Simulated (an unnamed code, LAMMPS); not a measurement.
# Li+ TFSI- in dimethyl carbonate at 350 K (140 atoms): a short ab initio trajectory

How do the atoms of Li+ TFSI- in dimethyl carbonate at 350 K (140 atoms) move, and what local order do they keep?

Main program and level: unnamed code; Kohn-Sham DFT, RPBE+D3(BJ), PAW (set soft_2), plane waves.

## (1) The structure

The cell holds 140 atoms: 2 N, 4 S, 35 O, 31 C, 12 F, 54 H and 2 Li. Cell: a = 12.082 Å, b = 12.082 Å, c = 12.082 Å, α = 90.0°, β = 90.0°, γ = 90.0°. 9 dimethyl carbonate, 2 Li+, 2 TFSI- placed at random, at 1.3 g/cm³; overlaps pushed apart, then 10 ps at 550 K with Joung-Cheatham ions (J. Phys. Chem. B 112, 9020 (2008)); MMFF94 bonds, angles, torsions, charges and radii (Halgren, J. Comput. Chem. 17, 490 (1996)) in harmonic and 12-6 forms; charges of ions scaled by 0.8. Snapshot after 30 ps at 350 K and fixed volume.

What the set-up can't give: The network of contacts between molecules at the start is that of the classical potential that made the cell, and needn't be the one that DFT or experiment would give. The density was typed from a rule of thumb and may lie off the real one at this temperature. The Brillouin zone is sampled at Γ only, in a cell whose shortest periodic width is 12 Å.

## (2) Making the structure

A classical potential makes the cell.

This step: classical MD, Joung-Cheatham ions (J. Phys. Chem. B 112, 9020 (2008)); MMFF94 bonds, angles, torsions, charges and radii (Halgren, J. Comput. Chem. 17, 490 (1996)) in harmonic and 12-6 forms; charges of ions scaled by 0.8 (LAMMPS 22 Jul 2025 - Update 4).

The input, in.lmp:

```
# Li+ TFSI- in dimethyl carbonate
units real
atom_style full
boundary p p p
bond_style harmonic
angle_style harmonic
dihedral_style opls
improper_style harmonic
special_bonds lj 0 0 0.5 coul 0 0 0.75
read_data data.lmp
neigh_modify delay 0 every 1 check yes one 4000
comm_modify cutoff 12.0
timestep 0.5
thermo_style custom step time temp pe press density
thermo_modify norm yes
# push overlapping molecules apart
pair_style soft 2.6
pair_coeff * * 0.0
variable a equal ramp(1,60)
fix ad all adapt 1 pair soft a * * v_a
velocity all create 550 22756 mom yes dist gaussian
fix lim all nve/limit 0.03
fix lan all langevin 550 550 50 22757 zero yes
thermo 1000
run 3000 post no
unfix ad
pair_style lj/cut/coul/long 9.0
pair_modify mix arithmetic tail yes
pair_coeff 1 1 0.0721 3.5530   # N
pair_coeff 2 2 0.2681 3.4180   # S
pair_coeff 3 3 0.0763 3.0960   # O
pair_coeff 4 4 0.0678 3.3680   # C
pair_coeff 5 5 0.0801 2.5590   # F
pair_coeff 6 6 0.0763 3.0430   # O
# [... 22 lines left out ...]
compute msd all msd com yes
thermo 7500
fix md all nvt temp 350 350 100
run 30000 post no
print "== T350: mean square displacement over the hold $(c_msd[4]:%.2f) A^2"
unfix md
uncompute msd
write_dump all custom T350.dump id type xs ys zs modify sort id
```

On the command line:

```bash
lmp -in in.lmp -log none -nocite
```

Numbers of over 12 decimals in the logs are rounded to 6 here.

What it wrote:

```text
LAMMPS (22 Jul 2025 - Update 4)
Reading data file ...
  orthogonal box = (0 0 0) to (12.08162 12.08162 12.08162)
  140 atoms
  orthogonal box = (0 0 0) to (12.08162 12.08162 12.08162)
  127 bonds
  203 angles
  138 dihedrals
  9 impropers
WARNING: Bond/angle/dihedral extent > half of periodic box length
   Step          Time           Temp          PotEng         Press         Density
         0   0              550            0.65184563    -3245.3931      1.3039987
      1000   500            525.76065      1.6899649      9231.0957      1.3039987
      2000   1000           459.14128      1.8680839      6824.9762      1.3039987
      3000   1500           507.43354      1.7119553      15925.977      1.3039987
PPPM initialization ...
  G vector (1/distance) = 0.30629631
  grid = 8 8 8
  estimated relative force accuracy = 2.2273604e-05
   Step          Time           Temp          PotEng         Press         Density
      3000   1500           507.43354     -0.5637049      5372.8999      1.3039987
      3100   1550           507.43354     -2.5786402      3404.2287      1.3039987
      3200   1600           507.43354     -2.7000993      2644.4226      1.3039987
[... 11 lines left out ...]
      2000   1000           504.5412      -1.4343529      10959.003      1.3039987
WARNING: Bond/angle/dihedral extent > half of periodic box length
WARNING: Bond/angle/dihedral extent > half of periodic box length
   Step          Time           Temp          PotEng         Press         Density
      2000   1000           504.5412      -1.4343529      10959.003      1.3039987
[... 5 lines left out ...]
WARNING: Bond/angle/dihedral extent > half of periodic box length
WARNING: Bond/angle/dihedral extent > half of periodic box length
   Step          Time           Temp          PotEng         Press         Density
[... 4 lines left out ...]
   Step          Time           Temp          PotEng         Press         Density
[... 2 lines left out ...]
     30000   29000          323.08539     -1.9004107      88.038705      1.3039987
     37500   36500          329.0148      -1.9965836      4756.7063      1.3039987
     45000   44000          338.7399      -1.9812952     -5179.7568      1.3039987
     47000   46000          339.57444     -2.06125        1975.8928      1.3039987
WARNING: Bond/angle/dihedral extent > half of periodic box length
== T350: mean square displacement over the hold 12.00 A^2
```

The input also reads data.lmp (atoms, bonds and types; not printed here).

## (3) Single point at the start

The forces at the start show how far the geometry lies from a minimum of this functional.

The input, input.yaml:

```yaml
crystal:
  lattice:
    - [12.08162, 0.0, 0.0]
    - [0.0, 12.08162, 0.0]
    - [0.0, 0.0, 12.08162]
  atoms:
    - { symbol: "N", position: [0.62845, 0.8013, 0.78248] }
    - { symbol: S, position: [0.60828, 0.92716, 0.80548] }
    - { symbol: O, position: [0.56414, 0.99174, 0.71254] }
    - { symbol: O, position: [0.6925, 0.9902, 0.86072] }
    - { symbol: C, position: [0.49302, 0.9156, 0.89409] }
    - { symbol: F, position: [0.40328, 0.8748, 0.8306] }
    - { symbol: F, position: [0.51616, 0.84034, 0.98215] }
    - { symbol: F, position: [0.45489, 0.01307, 0.93551] }
    - { symbol: S, position: [0.74099, 0.789, 0.71436] }
    - { symbol: O, position: [0.75921, 0.67932, 0.67113] }
    - { symbol: O, position: [0.7663, 0.87254, 0.63266] }
    - { symbol: C, position: [0.84764, 0.80269, 0.81926] }
    - { symbol: F, position: [0.92879, 0.72473, 0.8068] }
    - { symbol: F, position: [0.80529, 0.78942, 0.9197] }
    - { symbol: F, position: [0.89646, 0.89755, 0.81638] }
    - { symbol: "N", position: [0.03802, 0.09011, 0.14914] }
    - { symbol: S, position: [0.97592, 0.17752, 0.07626] }
    - { symbol: O, position: [0.0437, 0.27196, 0.05036] }
    - { symbol: O, position: [0.86543, 0.19358, 0.11948] }
    - { symbol: C, position: [0.95898, 0.09743, 0.95439] }
    - { symbol: F, position: [0.06066, 0.08207, 0.90832] }
    - { symbol: F, position: [0.91993, 0.99772, 0.97887] }
    - { symbol: F, position: [0.89045, 0.13726, 0.87614] }
    - { symbol: S, position: [0.05768, 0.14174, 0.26462] }
    - { symbol: O, position: [0.08563, 0.25872, 0.25618] }
    - { symbol: O, position: [0.97577, 0.11208, 0.34516] }
    - { symbol: C, position: [0.18844, 0.07063, 0.30166] }
    - { symbol: F, position: [0.24479, 0.03098, 0.2101] }
    - { symbol: F, position: [0.17254, 0.99124, 0.38173] }
    - { symbol: F, position: [0.26244, 0.14063, 0.34455] }
    - { symbol: C, position: [0.29782, 0.21648, 0.92769] }
    - { symbol: O, position: [0.39842, 0.27234, 0.89296] }
    [... 102 atom lines left out ...]
    - { symbol: H, position: [0.06416, 0.80091, 0.02196] }
    - { symbol: H, position: [0.20319, 0.68742, 0.62692] }
    - { symbol: H, position: [0.11912, 0.77, 0.53096] }
    - { symbol: H, position: [0.05173, 0.67535, 0.61288] }
    - { symbol: Li, position: [0.74051, 0.01374, 0.53821] }
    - { symbol: Li, position: [0.0658, 0.3935, 0.15042] }
kpoints:
  mp_grid: { grid: [1, 1, 1] }
hamiltonian:
  xc: rpbe
  dispersion: d3bj
scf:
  occupations: { method: fermi_dirac, width: 0.025 }
output:
  forces: true
```

On the command line:

```bash
dft run input.yaml --threads 4 --pin off --max-ram 8192MiB --backend cpu --events-out ev --progress --plain --runs-dir out
```

What it wrote:

```text
Engine: dft, aarch64-unknown-linux-gnu
Pseudopotentials: kind: paw
Pseudopotential: N, paw, valence charge 5, recommended cutoff 420 eV (normal), N.paw
Pseudopotential: S, paw, valence charge 6, recommended cutoff 420 eV (normal), S.paw
Pseudopotential: O, paw, valence charge 6, recommended cutoff 420 eV (normal), O.paw
Pseudopotential: C, paw, valence charge 4, recommended cutoff 420 eV (normal), C.paw
Pseudopotential: F, paw, valence charge 7, recommended cutoff 420 eV (normal), F.paw
Pseudopotential: H, paw, valence charge 1, recommended cutoff 420 eV (normal), H.paw
Pseudopotential: Li, paw, valence charge 3, recommended cutoff 420 eV (normal), Li.paw
[... 5 lines on functional and potentials left out ...]
Crystal: 140 atoms, lattice volume = 1763.500 Å³
Basis set: ecut = 420 eV, 34457 PW (Γ), exchange–correlation on 162×162×162 points (8 copies of the dense FFT grid, shifted against one another)
Bands: 396, of which v1, the nominal top of the filled ones, is band 256 counted from 1 (255 counted from 0)
Symmetry: 1 space group operations
Space group: P1 (ITA 1), of the structure as read, at distance tolerance 1.2e-4 Å
k-points: 1
[... 20 lines on functional and potentials left out ...]
Initial density: superposition of atomic densities (neutral atoms: chi_scale 0, normalization atom), corrected by the library's trained network
Initial wavefunctions: pseudopotential atomic-orbital guess
Functional: x = rpbe, c = pbe(β = 0.066725)
SCF iter   1: F=—  HF=-43132.921484 eV  |F-HF|=—  |Δ(HF+E_count)|=         —  Δρ=6.20e-3  dr2=6.90e-1  ethr=1.77e-3  ⟨swp⟩=6.0  Hψ=1885  notcnv=0  defer=41
preconditioner: auto → Resta (q_TF=auto, 2.220 Å⁻¹)  ε∞=2.4  [insulator: Δε(μ)=4.669 eV  Ē_g=16.430 eV  σ=0.025 eV  W_gap=1.00  n_scr=340 (ndim 8)  ℏωp=19.5 eV  f_vac=0.327  D(μ)=0.00/eV (n_scr^D=0)  ε∞_Penn≈2.4]
SCF iter   2: F=—  HF=-43132.767707 eV  |F-HF|=—  |Δ(HF+E_count)|=   1.54e-1  Δρ=3.12e-3  dr2=1.58e-1  ethr=1.35e-4  ⟨swp⟩=2.0  Hψ=667  notcnv=0  defer=135
SCF iter   3: F=—  HF=-43132.760217 eV  |F-HF|=—  |Δ(HF+E_count)|=   7.49e-3  Δρ=1.50e-3  dr2=5.07e-2  ethr=3.08e-5  ⟨swp⟩=3.0  Hψ=487  notcnv=0  defer=36
automatic band count: iteration 3 solves 297 bands in place of 396: the levels show a gap, and the empty bands left out lie too high to hold charge; the band table lists the bands solved (type scf.n_extra_bands for more)
SCF iter   4: F=—  HF=-43132.743941 eV  |F-HF|=—  |Δ(HF+E_count)|=   1.63e-2  Δρ=5.55e-4  dr2=6.38e-3  ethr=9.90e-6  ⟨swp⟩=3.0  Hψ=488  notcnv=0  defer=36
SCF iter   5: F=—  HF=-43132.740782 eV  |F-HF|=—  |Δ(HF+E_count)|=   3.16e-3  Δρ=2.81e-4  dr2=1.47e-3  ethr=1.25e-6  ⟨swp⟩=2.0  Hψ=565  notcnv=0  defer=36
SCF iter   6: F=—  HF=-43132.739991 eV  |F-HF|=—  |Δ(HF+E_count)|=   7.91e-4  Δρ=8.26e-5  dr2=1.37e-4  ethr=2.88e-7  ⟨swp⟩=2.0  Hψ=476  notcnv=0  defer=36
SCF iter   7: F=—  HF=-43132.739936 eV  |F-HF|=—  |Δ(HF+E_count)|=   5.45e-5  Δρ=3.54e-5  dr2=2.17e-5  ethr=2.68e-8  ⟨swp⟩=2.0  Hψ=510  notcnv=0  defer=36
SCF iter   8: F=—  HF=-43132.743580 eV  |F-HF|=—  |Δ(HF+E_count)|=   3.64e-3  Δρ=1.88e-5  dr2=5.50e-6  ethr=4.24e-9  ⟨swp⟩=3.0  Hψ=556  notcnv=0  defer=36
SCF iter   9: F=—  HF=-43132.743579 eV  |F-HF|=—  |Δ(HF+E_count)|=   8.07e-7  Δρ=5.34e-6  dr2=4.96e-7  ethr=1.07e-9  ⟨swp⟩=3.0  Hψ=495  notcnv=0  defer=36
SCF iter  10: F=—  HF=-43132.743579 eV  |F-HF|=—  |Δ(HF+E_count)|=   6.34e-8  Δρ=3.05e-6  dr2=1.53e-7  ethr=1.95e-11  ⟨swp⟩=5.0  Hψ=1233  notcnv=0
SCF iter  11: F=-43132.743579 eV  HF=-43132.743579 eV  |F-HF|=5.11e-9  |Δ(HF+E_count)|=   1.46e-8  Δρ=8.93e-7  dr2=1.74e-8  ethr=1.95e-11  ⟨swp⟩=4.0  Hψ=1020  notcnv=0
SCF 1 converged in 11 iterations: F = -43132.743579 eV  dr2 = 1.74e-8
  greatest PAW one-centre occupation: 1.000 electrons in one spin orbital (limit 2), on the Li atom at site 138 (counted from 0), in its partial waves of l = 0
SCF converged after 11 iterations
Free energy (F): -43132.743579 eV
Harris-Foulkes:  -43132.743579 eV  (|F-HF|=5.11e-9)
Internal energy: -43132.743579 eV  (E = F + TS)
E sigma→0 (E₀):  -43132.743579 eV
Fermi energy:    1.503417 eV
--- Per-component energies (eV) ---
  E_band       = -4907.491951
  E_kinetic    = 12973.387976
  E_local      = -55610.006636  (includes V_loc(G=0)·N_el)
  E_nonlocal   = 3559.189421
  E_hartree    = 22010.752249
  E_xc         = -6057.221498
  E_vxc        = -7508.497834  (∫ρ·V_xc dr)
  E_paw        = -13871.983771  (= ΣΔE_a)
  E_vpaw       = -2343.095674  (= ΣTr[D̂ρ^β])
  E_aug_tail   = 0.035190  (compensation charges beyond the density's cutoff)
  E_ewald      = -6114.167311
  E_disp       = -21.081844  (pairwise vdW)
  E_core_change = -1.647355  (= ΣΔE_core)
  E_smearing   = -0.000000  (= −TS)
  E_closure    = 0.000000  (closes the sum)
  Σ components = -43132.743579   (vs F -43132.743579, Δ=0.00e0)
--- Forces (eV/Å), atoms counted from 1 ---
  atom   1  N      0.64598598    -0.96307598    -0.55474135
  atom   2  S     -0.35576510     3.33891036    -2.32441966
  atom   3  O     -0.27782257    -0.70836568    -0.05370705
  atom   4  O      1.11891736    -0.11530507     1.49955599
  atom   5  C     -2.97033165    -1.22869243     1.39585186
  atom   6  F      1.14057616    -0.05182597     1.12609026
  atom   7  F     -0.71766775     1.32065826    -1.22491168
  atom   8  F      0.99817839    -1.08889134    -0.10027682
  atom   9  S     -0.05369685    -1.41280689    -1.12467077
  atom  10  O     -0.59632277    -1.07331252     0.35761590
  atom  11  O     -0.06085252     1.58744781    -0.42331985
  atom  12  C      0.75461126    -0.90513064     0.57893998
  atom  13  F     -0.44491133    -0.50303620    -0.21174932
  atom  14  F     -0.52550966    -0.46001174     1.14422035
[...]
atom 139  Li    -0.44328227    -0.45567671    -0.17051838
  atom 140  Li     0.34308426    -0.23042915     0.24764009
  max |Σ_I F_I| component: 5.45e-5 eV/Å
```

Run time: 22 s. Hardware: 4 threads of Arm Neoverse V1, shared host; peak memory 2.2 GiB; 79 s of CPU time.

Numbers from this run:

- free energy: -43132.7436 eV
- free energy per atom: -308.0910 eV/atom
- SCF cycles: 11
- r.m.s. force component: 1 eV/Å
- longest force: 4.895 eV/Å
- Fermi energy: 1.503 eV

The r.m.s. force component of 1.0 eV/Å sets the starting point.

Neighbours are counted within 1.34 Å (H-C), 1.73 Å (O-C), 1.88 Å (O-S), 2.52 Å (O-Li), 1.62 Å (C-F), 2.21 Å (C-S), 1.98 Å (S-N).

Length of the force by element and coordination:

| element | coordination | atoms | mean length of the force (eV/Å) | spread | least | most |
| --- | --- | --- | --- | --- | --- | --- |
| C | all | 31 | 2.18 | 0.951 | 0.853 | 4.90 |
| C | 3 | 9 | 2.03 | 0.760 | 0.853 | 3.30 |
| C | 4 | 22 | 2.24 | 1.01 | 0.931 | 4.90 |
| F | all | 12 | 1.32 | 0.445 | 0.504 | 2.15 |
| H | all | 54 | 1.10 | 0.607 | 0.254 | 3.34 |
| Li | all | 2 | 0.57 | 0.0882 | 0.482 | 0.658 |
| Li | 4 | 1 | 0.658 | 0 | 0.658 | 0.658 |
| Li | 5 | 1 | 0.482 | 0 | 0.482 | 0.482 |
| N | all | 2 | 1.46 | 0.176 | 1.29 | 1.64 |
| O | all | 35 | 1.58 | 0.746 | 0.558 | 3.62 |
| O | 1 | 8 | 1.37 | 0.532 | 0.558 | 2.08 |
| O | 2 | 27 | 1.64 | 0.788 | 0.637 | 3.62 |
| S | all | 4 | 2.11 | 1.25 | 0.608 | 4.08 |

(Part 1 of 3 ends here.)

[Logs are printed without paths, hosts, clocks, repeated set-up lines and the standing remarks that a program may print on its own settings, such as how far it seeks lower states.]

[Hosts, paths, dates, database ids (printed as entryN), source tags and the programs' standing remarks are cut or masked in the printed files.]

[The MMFF94 radii named for the starting cell were scaled by 0.96; in molecules described by MMFF94, hydrogen bound to N, O or S took a small fixed 12-6 site in their place.]
